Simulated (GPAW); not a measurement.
# Core-hole calculation of the Al K edge in AlP (F-43m)

How does the Al K edge of AlP (F-43m) move when the bonds are compressed or stretched?

Program: GPAW 26.7.0. Level of theory: X-ray absorption from dipole matrix elements to empty bands, plane-wave PAW LDA. Results are calculated unless marked as measured.

This is a report of a sequence of runs, with most program output left out.

The database entry behind the starting cell differs from later determinations by our own check (0.1 to 0.3 % short, probably kX units), so it need not match the best structure at ambient conditions.

### Step 1. The structure

Symmetry: F-43m, No. 216, cubic system. The conventional cell has a = 5.451 Å, b = 5.451 Å, c = 5.451 Å, α = 90.00°, β = 90.00°, γ = 90.00°. Nearest to P lie 4 Al at 2.36 Å. Nearest to Al lie 4 P at 2.36 Å. Farther neighbours are not listed.

Coordinates:

```cif
data_structure
_symmetry_space_group_name_H-M 'P 1'
_symmetry_Int_Tables_number 1
_cell_length_a 3.8544
_cell_length_b 3.8544
_cell_length_c 3.8544
_cell_angle_alpha 60.000
_cell_angle_beta 60.000
_cell_angle_gamma 60.000
_cell_volume 40.49
loop_
_atom_site_label
_atom_site_type_symbol
_atom_site_fract_x
_atom_site_fract_y
_atom_site_fract_z
_atom_site_occupancy
P1 P 0.75000 0.75000 0.75000 1
Al2 Al 0.00000 0.00000 0.00000 1
```

### Step 2. Ground state of the crystal

A plain self-consistent run shows whether there is a gap, which decides the set-up of the core-hole run.

scf.py reads:

```python
import numpy as np
from ase import Atoms
from ase.parallel import parprint, paropen
from gpaw import GPAW, PW, FermiDirac, Mixer, MixerDif, setup_paths
from gpaw.test import gen
setup_paths.insert(0, '.')
gen('Al', name='nch1s', xcname='LDA', corehole=(1, 0, 0), write_xml=True)
from gpaw.mpi import world
world.barrier()

atoms = Atoms('PAl',
    cell=[[0, 2.7255, 2.7255],
     [2.7255, 0, 2.7255],
     [2.7255, 2.7255, 0]],
    scaled_positions=[[0.75, 0.75, 0.75],
     [0, 0, 0]],
    pbc=True)
atoms.calc = calc = GPAW(legacy_gpaw=True, mode=PW(430, force_complex_dtype=True), xc='LDA', setups={1: 'nch1s'},
    kpts={'size': (8, 8, 8), 'gamma': True}, occupations=FermiDirac(0.05),
    charge=0, mixer=Mixer(0.1, 5, 50), maxiter=150,
    convergence={'density': 0.0001, 'eigenstates': 1e-6}, txt='scf.txt')
energy = atoms.get_potential_energy() + calc.get_reference_energy()
ef = calc.get_fermi_level()
out = dict(energy=energy, fermi=ef, forces=atoms.get_forces().tolist())
parprint(f'all-electron energy {energy:.4f} eV, Fermi level {ef:.4f} eV')
ev = np.array([[calc.get_eigenvalues(k, s) for k in range(len(calc.get_ibz_k_points()))] for s in range(calc.get_number_of_spins())])
out['homo'], out['lumo'], out['counts'] = ev[ev < ef].max(), ev[ev > ef].min(), sorted(set((ev < ef).sum((0, 2)).tolist()))
out['filled'] = (ev[:, 0] < ef).sum(1).tolist()
import json
with paropen('out.json', 'w') as f:
    json.dump(out, f)
```

Run with:

```
OMP_NUM_THREADS=1 mpirun -n 4 gpaw python scf.py
```

Elapsed: 3.5 s, on 4 MPI ranks of Arm Neoverse V1, shared host; peak memory 0.16 GiB; 13 s of CPU time.

The mesh shows a gap of 1.44 eV, so the hole is first treated in a charged cell, without the excited electron.

### Step 3. Reference energy of the supercell

The photon energy needs a difference of total energies, so the cell and mesh of the coming hole run are first run without a hole.

Changes to scf.py since step 2:

```diff
@@ -10,11 +10,17 @@
 
-atoms = Atoms('PAl',
-    cell=[[0, 2.7255, 2.7255],
-     [2.7255, 0, 2.7255],
-     [2.7255, 2.7255, 0]],
-    scaled_positions=[[0.75, 0.75, 0.75],
-     [0, 0, 0]],
+atoms = Atoms('P4Al4',
+    cell=[[0, -5.451, 0],
+     [-5.451, 0, 0],
+     [0, 0, -5.451]],
+    scaled_positions=[[0.25, 0.25, 0.25],
+     [0.75, 0.25, 0.75],
+     [0.25, 0.75, 0.75],
+     [0.75, 0.75, 0.25],
+     [0, 0, 0],
+     [0.5, 0, 0.5],
+     [0, 0.5, 0.5],
+     [0.5, 0.5, 0]],
     pbc=True)
-atoms.calc = calc = GPAW(legacy_gpaw=True, mode=PW(430, force_complex_dtype=True), xc='LDA', setups={1: 'nch1s'},
-    kpts={'size': (8, 8, 8), 'gamma': True}, occupations=FermiDirac(0.05),
+atoms.calc = calc = GPAW(legacy_gpaw=True, mode=PW(430, force_complex_dtype=True), xc='LDA', setups={4: 'nch1s'},
+    kpts={'size': (3, 3, 3), 'gamma': True}, occupations=FermiDirac(0.02),
     charge=0, mixer=Mixer(0.1, 5, 50), maxiter=150,
```

Run time: 4.6 s. Hardware: 4 MPI ranks; peak memory 0.2 GiB; 18 s of CPU time.

Reference energy: -63449.623 eV with the cores included.

### Step 4. Spectrum with FCH, Al atom 2

The holes are 5.5 Å apart. In GPAW the data set carries the hole's charge, so charge=0 means a charged cell and charge=-1 a neutral one. The excited electron is left out and a uniform background balances the charge. After the field has converged, empty bands are computed with the density fixed and the dipole matrix elements are summed.

The absorber has 4 P at 2.36 Å (tetrahedral, site symmetry -43m).

xas.py reads:

```python
import numpy as np
from ase import Atoms
from ase.parallel import parprint, paropen
from gpaw import GPAW, PW, FermiDirac, Mixer, MixerDif, setup_paths
from gpaw.test import gen
setup_paths.insert(0, '.')
gen('Al', name='fch1s', xcname='LDA', corehole=(1, 0, 1), write_xml=True)
from gpaw.mpi import world
world.barrier()

atoms = Atoms('P4Al4',
    cell=[[0, -5.451, 0],
     [-5.451, 0, 0],
     [0, 0, -5.451]],
    scaled_positions=[[0.25, 0.25, 0.25],
     [0.75, 0.25, 0.75],
     [0.25, 0.75, 0.75],
     [0.75, 0.75, 0.25],
     [0, 0, 0],
     [0.5, 0, 0.5],
     [0, 0.5, 0.5],
     [0.5, 0.5, 0]],
    pbc=True)
atoms.calc = calc = GPAW(legacy_gpaw=True, mode=PW(430, force_complex_dtype=True), xc='LDA', setups={4: 'fch1s'},
    kpts={'size': (3, 3, 3), 'gamma': True}, occupations=FermiDirac(0.02),
    charge=0, mixer=Mixer(0.1, 5, 50), maxiter=150,
    convergence={'density': 0.0001, 'eigenstates': 1e-6}, txt='scf.txt')
energy = atoms.get_potential_energy() + calc.get_reference_energy()
ef = calc.get_fermi_level()
out = dict(energy=energy, fermi=ef, forces=atoms.get_forces().tolist())
parprint(f'all-electron energy {energy:.4f} eV, Fermi level {ef:.4f} eV')
ev = np.array([[calc.get_eigenvalues(k, s) for k in range(len(calc.get_ibz_k_points()))] for s in range(calc.get_number_of_spins())])
out['homo'], out['lumo'], out['counts'] = ev[ev < ef].max(), ev[ev > ef].min(), sorted(set((ev < ef).sum((0, 2)).tolist()))
out['filled'] = (ev[:, 0] < ef).sum(1).tolist()

from ase.units import Ha
from gpaw.xas import dipole_matrix_elements
nb = int(calc.get_number_of_electrons() / 2) + 99
top, nb = nb, nb + 8 + nb // 12
nscf = calc.fixed_density(kpts={'size': (5, 5, 5), 'gamma': True}, nbands=nb,
    convergence={'bands': top, 'eigenstates': 5e-3}, maxiter=60, txt='nscf.txt')
cell = atoms.cell.array
ops = [cell.T @ U.T @ np.linalg.inv(cell.T) for U in nscf.wfs.kd.symmetry.op_scc]
filled = [16]  # bands filled in the ground state, by spin
E = np.arange(-6, 34, 0.1)
fwhm = np.interp(E, [4, 25], [0.9, 3.5])
Y, X, zero, highest = 0, 0, 1e9, 1e9
for spin in range(nscf.get_number_of_spins()):
    wfs = nscf.wfs
    mine = wfs.bd.get_slice()  # this rank's bands
    A = dipole_matrix_elements(wfs.setups[4])
    eps = np.zeros((wfs.kd.nibzkpts, nb))
    d = np.zeros((3, A.shape[1], wfs.kd.nibzkpts, nb), complex)
    for kpt in wfs.kpt_u:
        if kpt.s == spin and 4 in kpt.P_ani:
            eps[kpt.k, mine] = kpt.eps_n * Ha
            d[:, :, kpt.k, mine] = (kpt.weight * wfs.nspins / 2) ** 0.5 * np.inner(A, kpt.P_ani[4])
    world.sum(eps)
    world.sum(d)
    T = np.einsum('amkn,bmkn->abkn', d, d.conj()).real
    T = sum(np.einsum('ai,ijkn,bj->abkn', R, T, R) for R in ops) / len(ops)
    empty = np.ones_like(eps, bool) & (np.arange(nb) >= filled[spin])
    zero, highest = min(zero, eps[empty].min()), min(highest, eps[:, top - 1].min())
    lines = [(eps, T, empty)] if spin == 0 else lines + [(eps, T, empty)]
for eps, T, empty in lines:
    f = np.einsum('aakn->akn', T).reshape(3, -1)
    x = eps.ravel() - zero
    w = np.interp(x, E, fwhm) / 2.35482
    g = np.exp(-0.5 * ((E[:, None] - x) / w) ** 2) / (w * (2 * np.pi) ** 0.5)
    Y = Y + (f * empty.ravel()) @ g.T
    X = X + (f * ~empty.ravel()) @ g.T
out.update(E=E.round(2).tolist(), xas=Y.tolist(), xes=X.tolist(), zero=zero, valid=highest - zero, nk=len(eps), nb=nb)
for i in range(0, len(E), 10):
    parprint(f'{E[i]:7.2f}', *(f'{v:10.3e}' for v in Y[:, i]))
import json
with paropen('out.json', 'w') as f:
    json.dump(out, f)
```

Run with:

```
OMP_NUM_THREADS=1 mpirun -n 4 gpaw python xas.py
```

Elapsed: 23 s, on 4 MPI ranks; peak memory 0.23 GiB; 91 s of CPU time.

The Al K spectrum, Al atom 2, full core hole (charged cell) (energy from the lowest empty level; intensity scaled to a mean of 1 over the first 20 eV):

```csv
E (eV),intensity
-2.0,0.00
-1.5,0.00
-1.0,0.00
-0.5,0.02
0.0,0.17
0.5,0.53
1.0,1.00
1.5,1.05
2.0,1.31
2.5,1.76
3.0,2.24
3.5,2.12
4.0,1.55
4.5,1.04
5.0,0.79
5.5,0.85
6.0,0.77
6.5,0.71
7.0,0.90
7.5,0.99
8.0,0.84
8.5,0.78
9.0,0.87
9.5,0.94
10.0,0.96
10.5,0.97
11.0,0.98
11.5,1.01
12.0,1.04
12.5,1.06
13.0,1.04
13.5,0.99
14.0,0.92
14.5,0.87
15.0,0.86
15.5,0.86
16.0,0.86
16.5,0.86
17.0,0.86
17.5,0.87
18.0,0.87
18.5,0.86
19.0,0.83
19.5,0.80
20.0,0.76
20.5,0.74
21.0,0.72
21.5,0.70
22.0,0.68
22.5,0.66
23.0,0.66
23.5,0.67
24.0,0.68
24.5,0.70
25.0,0.72
25.5,0.74
26.0,0.74
26.5,0.74
27.0,0.74
27.5,0.73
28.0,0.73
28.5,0.72
29.0,0.71
29.5,0.68
```

Main maxima below 24 eV (height): 3.2 eV (2.28), 5.6 eV (0.86), 7.4 eV (0.99) and 12.6 eV (1.06). A K edge sees empty p states on the absorber.

The hole costs E(hole) − E(ground) = 1558.83 eV, and the lowest empty level of the hole cell on the spectrum's mesh lies at 5.48 eV, which puts the zero at 1564.31 eV. One term is added: -13.88 eV, since the hole is spin-paired here and a spin-polarised one costs that much less in the free atom (computed apart). The photon energy is then 1550.43 eV. The tabulated edge of the element is 1559 eV. The functional and the charged cell's background leave an error in such absolute values: in the free atom LDA prices this hole 7.2 eV below PBE (computed apart), and PBE is itself good to a few eV.

### Step 5. Supercell without a hole, the energy reference

The cell changes for the next run, so it gets a reference energy of its own.

The cell differs from the one that the last finished run ended in (a 5.451 → 5.340 Å, b 5.451 → 5.340 Å, c 5.451 → 5.340 Å).

Changes to scf.py since step 3:

```diff
@@ -11,5 +11,5 @@
 atoms = Atoms('P4Al4',
-    cell=[[0, -5.451, 0],
-     [-5.451, 0, 0],
-     [0, 0, -5.451]],
+    cell=[[0, -5.33972388, 0],
+     [-5.33972388, 0, 0],
+     [0, 0, -5.33972388]],
     scaled_positions=[[0.25, 0.25, 0.25],
```

Run with:

```
OMP_NUM_THREADS=1 mpirun -n 4 gpaw python scf.py
```

Elapsed: 4.6 s, on 4 MPI ranks; peak memory 0.2 GiB.

Reference energy: -63449.484 eV with the cores included.

### Step 6. Spectrum with FCH, Al atom 2

Shorter bonds are expected to push antibonding states and scattering resonances up, and longer ones down; the cell is scaled to test that.

Changed against the first core-hole run: volume scale from 1 to 0.94.

Changes to xas.py since step 4:

```diff
@@ -11,5 +11,5 @@
 atoms = Atoms('P4Al4',
-    cell=[[0, -5.451, 0],
-     [-5.451, 0, 0],
-     [0, 0, -5.451]],
+    cell=[[0, -5.33972388, 0],
+     [-5.33972388, 0, 0],
+     [0, 0, -5.33972388]],
     scaled_positions=[[0.25, 0.25, 0.25],
@@ -37,3 +37,3 @@
 from gpaw.xas import dipole_matrix_elements
-nb = int(calc.get_number_of_electrons() / 2) + 99
+nb = int(calc.get_number_of_electrons() / 2) + 94
 top, nb = nb, nb + 8 + nb // 12
```

Run with:

```
OMP_NUM_THREADS=1 mpirun -n 4 gpaw python xas.py
```

The job ended after 22 s (4 MPI ranks; peak memory 0.23 GiB; 86 s of CPU time).

```csv
E (eV),first run,this run
-2.0,0.00,0.00
-1.0,0.00,0.00
0.0,0.17,0.14
1.0,1.00,0.89
2.0,1.31,1.14
3.0,2.24,1.95
4.0,1.55,1.72
5.0,0.79,0.83
6.0,0.77,0.82
7.0,0.90,0.71
8.0,0.84,0.98
9.0,0.87,0.79
10.0,0.96,0.95
11.0,0.98,0.96
12.0,1.04,1.00
13.0,1.04,1.06
14.0,0.92,1.05
15.0,0.86,0.95
16.0,0.86,0.92
17.0,0.86,0.91
18.0,0.87,0.90
19.0,0.83,0.90
20.0,0.76,0.84
21.0,0.72,0.77
22.0,0.68,0.72
23.0,0.66,0.67
24.0,0.68,0.65
25.0,0.72,0.68
26.0,0.74,0.74
27.0,0.74,0.77
28.0,0.73,0.76
29.0,0.71,0.75
```

Against the first run the r.m.s. difference is 9 %. The highest intensity below 16 eV goes from 3.2 eV (2.28) to 3.4 eV (2.13).

The photon energy of the zero moves by -0.22 eV.

### Step 7. Reference energy of the supercell

The cell differs from the one that the last finished run ended in (a 5.340 → 5.396 Å, b 5.340 → 5.396 Å, c 5.340 → 5.396 Å).

Changes to scf.py since step 5:

```diff
@@ -11,5 +11,5 @@
 atoms = Atoms('P4Al4',
-    cell=[[0, -5.33972388, 0],
-     [-5.33972388, 0, 0],
-     [0, 0, -5.33972388]],
+    cell=[[0, -5.39593563, 0],
+     [-5.39593563, 0, 0],
+     [0, 0, -5.39593563]],
     scaled_positions=[[0.25, 0.25, 0.25],
```

Run with:

```
OMP_NUM_THREADS=1 mpirun -n 4 gpaw python scf.py
```

Run time: 4.6 s. Hardware: 4 MPI ranks; peak memory 0.2 GiB.

Reference energy: -63449.600 eV with the cores included.

### Step 8. Spectrum with FCH, Al atom 2

Changed against the first core-hole run: volume scale from 1 to 0.97.

Changes to xas.py since step 6:

```diff
@@ -11,5 +11,5 @@
 atoms = Atoms('P4Al4',
-    cell=[[0, -5.33972388, 0],
-     [-5.33972388, 0, 0],
-     [0, 0, -5.33972388]],
+    cell=[[0, -5.39593563, 0],
+     [-5.39593563, 0, 0],
+     [0, 0, -5.39593563]],
     scaled_positions=[[0.25, 0.25, 0.25],
@@ -37,3 +37,3 @@
 from gpaw.xas import dipole_matrix_elements
-nb = int(calc.get_number_of_electrons() / 2) + 94
+nb = int(calc.get_number_of_electrons() / 2) + 96
 top, nb = nb, nb + 8 + nb // 12
```

Run with:

```
OMP_NUM_THREADS=1 mpirun -n 4 gpaw python xas.py
```

Wall time 22 s (4 MPI ranks); peak memory 0.23 GiB; 88 s of CPU time.

```csv
E (eV),first run,this run
-2.0,0.00,0.00
-1.0,0.00,0.00
0.0,0.17,0.17
1.0,1.00,0.97
2.0,1.31,1.25
3.0,2.24,2.11
4.0,1.55,1.58
5.0,0.79,0.79
6.0,0.77,0.79
7.0,0.90,0.82
8.0,0.84,0.90
9.0,0.87,0.83
10.0,0.96,0.96
11.0,0.98,0.97
12.0,1.04,1.02
13.0,1.04,1.07
14.0,0.92,0.99
15.0,0.86,0.90
16.0,0.86,0.89
17.0,0.86,0.87
18.0,0.87,0.88
19.0,0.83,0.86
20.0,0.76,0.79
21.0,0.72,0.74
22.0,0.68,0.69
23.0,0.66,0.66
24.0,0.68,0.66
25.0,0.72,0.71
26.0,0.74,0.75
27.0,0.74,0.75
28.0,0.73,0.74
29.0,0.71,0.73
```

The scaled spectrum changes by 4 % r.m.s. The highest intensity below 16 eV goes from 3.2 eV (2.28) to 3.3 eV (2.20).

The photon energy of the zero moves by -0.07 eV.

### Step 9. Reference energy of the supercell

The cell differs from the one that the last finished run ended in (a 5.396 → 5.505 Å, b 5.396 → 5.505 Å, c 5.396 → 5.505 Å).

Changes to scf.py since step 7:

```diff
@@ -11,5 +11,5 @@
 atoms = Atoms('P4Al4',
-    cell=[[0, -5.39593563, 0],
-     [-5.39593563, 0, 0],
-     [0, 0, -5.39593563]],
+    cell=[[0, -5.50497381, 0],
+     [-5.50497381, 0, 0],
+     [0, 0, -5.50497381]],
     scaled_positions=[[0.25, 0.25, 0.25],
```

Run with:

```
OMP_NUM_THREADS=1 mpirun -n 4 gpaw python scf.py
```

Wall time 4.6 s (4 MPI ranks); peak memory 0.2 GiB.

Reference energy: -63449.566 eV with the cores included.

### Step 10. Spectrum with FCH, Al atom 2

Changed against the first core-hole run: volume scale from 1 to 1.03.

Changes to xas.py since step 8:

```diff
@@ -11,5 +11,5 @@
 atoms = Atoms('P4Al4',
-    cell=[[0, -5.39593563, 0],
-     [-5.39593563, 0, 0],
-     [0, 0, -5.39593563]],
+    cell=[[0, -5.50497381, 0],
+     [-5.50497381, 0, 0],
+     [0, 0, -5.50497381]],
     scaled_positions=[[0.25, 0.25, 0.25],
@@ -37,3 +37,3 @@
 from gpaw.xas import dipole_matrix_elements
-nb = int(calc.get_number_of_electrons() / 2) + 96
+nb = int(calc.get_number_of_electrons() / 2) + 102
 top, nb = nb, nb + 8 + nb // 12
```

Run with:

```
OMP_NUM_THREADS=1 mpirun -n 4 gpaw python xas.py
```

It took 23 s on 4 MPI ranks; peak memory 0.23 GiB; 93 s of CPU time.

```csv
E (eV),first run,this run
-2.0,0.00,0.00
-1.0,0.00,0.00
0.0,0.17,0.16
1.0,1.00,1.02
2.0,1.31,1.35
3.0,2.24,2.35
4.0,1.55,1.55
5.0,0.79,0.80
6.0,0.77,0.77
7.0,0.90,0.95
8.0,0.84,0.80
9.0,0.87,0.89
10.0,0.96,0.97
11.0,0.98,1.00
12.0,1.04,1.05
13.0,1.04,1.00
14.0,0.92,0.86
15.0,0.86,0.83
16.0,0.86,0.84
17.0,0.86,0.85
18.0,0.87,0.86
19.0,0.83,0.80
20.0,0.76,0.74
21.0,0.72,0.71
22.0,0.68,0.67
23.0,0.66,0.67
24.0,0.68,0.70
25.0,0.72,0.73
26.0,0.74,0.73
27.0,0.74,0.73
28.0,0.73,0.72
29.0,0.71,0.68
```

Against the first run the r.m.s. difference is 3 %. The highest intensity below 16 eV goes from 3.2 eV (2.28) to 3.1 eV (2.37).

The photon energy of the zero moves by +0.05 eV.

### Step 11. Supercell without a hole, the energy reference

The cell differs from the one that the last finished run ended in (a 5.505 → 5.558 Å, b 5.505 → 5.558 Å, c 5.505 → 5.558 Å).

Changes to scf.py since step 9:

```diff
@@ -11,5 +11,5 @@
 atoms = Atoms('P4Al4',
-    cell=[[0, -5.50497381, 0],
-     [-5.50497381, 0, 0],
-     [0, 0, -5.50497381]],
+    cell=[[0, -5.5579095, 0],
+     [-5.5579095, 0, 0],
+     [0, 0, -5.5579095]],
     scaled_positions=[[0.25, 0.25, 0.25],
```

Run with:

```
OMP_NUM_THREADS=1 mpirun -n 4 gpaw python scf.py
```

Wall time 4.6 s (4 MPI ranks); peak memory 0.2 GiB; 18 s of CPU time.

Reference energy: -63449.441 eV with the cores included.

(Part 1 of 2 ends here.)

[Logs are printed without paths, hosts, clocks, repeated set-up lines and the standing remarks that a program may print on its own settings, such as how far it seeks lower states.]

[Hosts, paths, dates, database ids (printed as entryN), source tags and the programs' standing remarks are cut or masked in the printed files.]

[Lists of maxima count a maximum above −3 eV only where it reaches 4 % of the highest in the window and stands out from its surroundings by 2 % of it (1.5 % where it reaches 55 %); shoulders and weaker maxima are passed over, and of the rest the first, up to two pre-edge ones and the few strongest are named.]
